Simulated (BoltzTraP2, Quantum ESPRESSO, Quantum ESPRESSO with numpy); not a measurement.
# LiHF2: deformation potentials from strained cells, part 2 of 2

Wanted: volume and shear deformation potentials of LiHF2, with elastic constants from the same runs. The cell was relaxed beforehand at this level; its volume lies 1.7 % over that of the starting entry.

Quantum ESPRESSO 7.5; DFT PBEsol, scalar-relativistic, plane waves, PseudoDojo norm-conserving pseudopotentials.

So far. Step 2 (Ground state): At this level the gap is 8.22 eV on the k-mesh of the self-consistent run, which can miss the band edges. Step 3 (Curvature at the band edges): The refined gap is 8.221 eV, within a few meV of the value on the ground-state mesh.

## 12. Ground state of the strained cell: along z, -1 %

The cell differs from the one that the last finished run ended in (c 5.436 → 5.359 Å, α 120.5 → 120.9°, β 120.5 → 120.9°).

File relax.in:

```
&CONTROL
  calculation   = 'relax'
  prefix        = 'x'
  outdir        = './tmp'
  pseudo_dir    = './pseudo'
  tprnfor       = .true.
  tstress       = .true.
  forc_conv_thr = 2.0d-05
  etot_conv_thr = 1.0d-07
  nstep         = 40
/
&SYSTEM
  ibrav       = 0
  nat         = 4
  ntyp        = 3
  ecutwfc     = 84.0
  occupations = 'fixed'
  nbnd        = 11
/
&ELECTRONS
  conv_thr         = 1.0d-10
  mixing_beta      = 0.7
  electron_maxstep = 100
/
&IONS
/
ATOMIC_SPECIES
 Li      6.9400  Li.upf
 H       1.0080  H.upf
 F      18.9984  F.upf
CELL_PARAMETERS angstrom
     2.559840629   -1.494982430   -0.190261070
     2.559840629    1.494982430   -0.190261070
    -2.854760962    0.000000000    4.535016040
ATOMIC_POSITIONS crystal
 Li     0.000000000   0.000000000   0.000000000
 H      0.000000000   0.000000000   0.500000000
 F      0.183426803   0.183426803   0.760029117
 F      0.816573197   0.816573197   0.239970883
K_POINTS automatic
 6 6 4 0 0 0
```

Launch:

```console
$ OMP_NUM_THREADS=1 mpirun -n 4 pw.x -nk 4 -in relax.in > relax.out
```

Run time: 41 s. Hardware: 4 MPI ranks of Arm Neoverse V2, shared host; peak memory 0.11 GiB.

The relaxation ends 0.5 meV an atom lower, with a largest force of 1.9e-4 eV/Å.

## 13. Strained cell: along z, -1 %

File bands.in:

```
&CONTROL
  verbosity = 'high'
  calculation   = 'bands'
  prefix        = 'x'
  outdir        = './tmp'
  pseudo_dir    = './pseudo'
/
&SYSTEM
  nbnd = 16
  ibrav       = 0
  nat         = 4
  ntyp        = 3
  ecutwfc     = 84.0
  occupations = 'fixed'
/
&ELECTRONS
  diago_full_acc = .true.
  diago_thr_init = 1.0d-9
  conv_thr         = 1.0d-10
  mixing_beta      = 0.7
  electron_maxstep = 100
/
ATOMIC_SPECIES
 Li      6.9400  Li.upf
 H       1.0080  H.upf
 F      18.9984  F.upf
CELL_PARAMETERS angstrom
     2.559840629   -1.494982430   -0.190261070
     2.559840629    1.494982430   -0.190261070
    -2.854760962    0.000000000    4.535016040
ATOMIC_POSITIONS crystal
 Li     0.000000000   0.000000000   0.000000000
 H      0.000000000   0.000000000   0.500000000
 F      0.185906439   0.185906439   0.761663308
 F      0.814093561   0.814093561   0.238336692
K_POINTS crystal
 2
   0.000000000  0.000000000  0.000000000 1
   0.000000000  0.000000000  0.500000000 1
```

Launch:

```console
$ OMP_NUM_THREADS=1 mpirun -n 4 pw.x -nk 4 -in bands.in > bands.out
```

Elapsed: 1.1 s, on 4 MPI ranks; peak memory 0.11 GiB.

From the highest filled level of the list; bands 1 to 9 are filled. Levels at the listed points:

| k1 | k2 | k3 | band 7 (eV) | band 8 (eV) | band 9 (eV) | band 10 (eV) | band 11 (eV) | band 12 (eV) |
| --- | --- | --- | --- | --- | --- | --- | --- | --- |
| 0 | 0 | 0 | -0.2309 | -0.2293 | -0.2268 | 8.279 | 13.02 | 17.28 |
| 0 | 0 | 0.5 | -0.6071 | -0.005 | 0 | 9.232 | 12.41 | 16.13 |

## 14. Deformation potentials

Levels of different cells share no zero. Differences between bands need none; single edges are taken against the potential at the nuclei and a deep semicore band.

This step: DFT PBEsol, scalar-relativistic, plane waves, PseudoDojo norm-conserving pseudopotentials (Quantum ESPRESSO with numpy post-processing).

Numbers from this step:

```
modulus for uniform scaling (Voigt)     : 57.4 GPa
conduction volume potential             : -1.291 eV, from the deepest semicore band
valence volume potential                : 3.493 eV, from the deepest semicore band
volume deformation potential of the gap : -4.784 eV, dE_gap/dlnV
```

Central differences at +-0.01; hydro per unit volume strain; mean over a degenerate set; potential at the nuclei: smooth potential under a Gaussian of 0.2 Å, mean over atoms; neither reference gives absolute potentials; axial rows are left out, since a level close to the edge can cross it under strain. Deformation, by row:

```
strain        band  point  kx (Å⁻¹)  ky (Å⁻¹)  kz (Å⁻¹)  dE/d(strain), from the electrostatic potential at the nuclei (eV)  the same from the deepest semicore band (eV)  lowest branch less the mean (eV)  highest branch less the mean (eV)
 hydro  conduction      Γ         0         0         0                                                              -4.31                                        -1.291                                 -                                  -
 hydro     valence      A    -0.054         0    -0.719                                                              0.474                                         3.493                                 -                                  -
```

One per cent more volume, by uniform scaling, moves the gap of 8.22 eV by -48 meV.

## 15. Ground state of the strained cell: along x, -1 %

A run of this session that gave no result, listed at the end.

This step: DFT PBEsol, scalar-relativistic, plane waves, PseudoDojo norm-conserving pseudopotentials (Quantum ESPRESSO 7.5).

The cell differs from the one that the last finished run ended in (a 2.971 → 2.949 Å, b 2.971 → 2.949 Å, c 5.359 → 5.383 Å, α 120.9 → 120.4°, β 120.9 → 120.4°, γ 60.4 → 60.9°).

Edit relax.in of step 12 so:

```diff
@@ -31,5 +31,5 @@
 CELL_PARAMETERS angstrom
-     2.559840629   -1.494982430   -0.190261070
-     2.559840629    1.494982430   -0.190261070
-    -2.854760962    0.000000000    4.535016040
+     2.534242223   -1.494982430   -0.192182899
+     2.534242223    1.494982430   -0.192182899
+    -2.826213352    0.000000000    4.580824283
 ATOMIC_POSITIONS crystal
```

Launch:

```console
$ OMP_NUM_THREADS=1 mpirun -n 4 pw.x -nk 4 -in relax.in > relax.out
```

Run time: 19 s. Hardware: 4 MPI ranks; peak memory 0.11 GiB.

The run stopped before the relaxation met all its tests.

## 16. Ground state of the strained cell: along y, +1 %

The cell differs from the one that the last finished run ended in (a 2.971 → 2.978 Å, b 2.971 → 2.978 Å, c 5.359 → 5.398 Å, α 120.9 → 120.6°, β 120.9 → 120.6°, γ 60.4 → 60.9°).

Edit relax.in of step 15 so:

```diff
@@ -31,5 +31,5 @@
 CELL_PARAMETERS angstrom
-     2.534242223   -1.494982430   -0.192182899
-     2.534242223    1.494982430   -0.192182899
-    -2.826213352    0.000000000    4.580824283
+     2.559840629   -1.509932254   -0.192182899
+     2.559840629    1.509932254   -0.192182899
+    -2.854760962    0.000000000    4.580824283
 ATOMIC_POSITIONS crystal
```

Run time: 18 s. Hardware: 4 MPI ranks; peak memory 0.11 GiB.

The run stopped before the relaxation met all its tests.

## 17. Results

| Item | Value |
| --- | --- |
| modulus for uniform scaling (Voigt) | 57.4 GPa |
| conduction volume potential | -1.291 eV, from the deepest semicore band |
| valence volume potential | 3.493 eV, from the deepest semicore band |
| volume deformation potential of the gap | -4.784 eV, dE_gap/dlnV |

**Reading.** The gap changes by -4.78 eV per unit of uniform volume strain; no pressure coefficient is given, since the simple scheme used here fails for monoclinic and triclinic cells, for very soft cells and where levels near the edge can cross. Uniform shrinking of the cell opens the gap. Differences between bands need no reference. Shifts of a single edge depend on the reference, and neither one used here is absolute.

[Launcher and loader lines and one remark on files are left out of these logs.]

[Logs are printed without paths, hosts, clocks, repeated set-up lines and the standing remarks that a program may print on its own settings, such as how far it seeks lower states.]

[Hosts, paths, dates, database ids (printed as entryN), source tags and the programs' standing remarks are cut or masked in the printed files.]
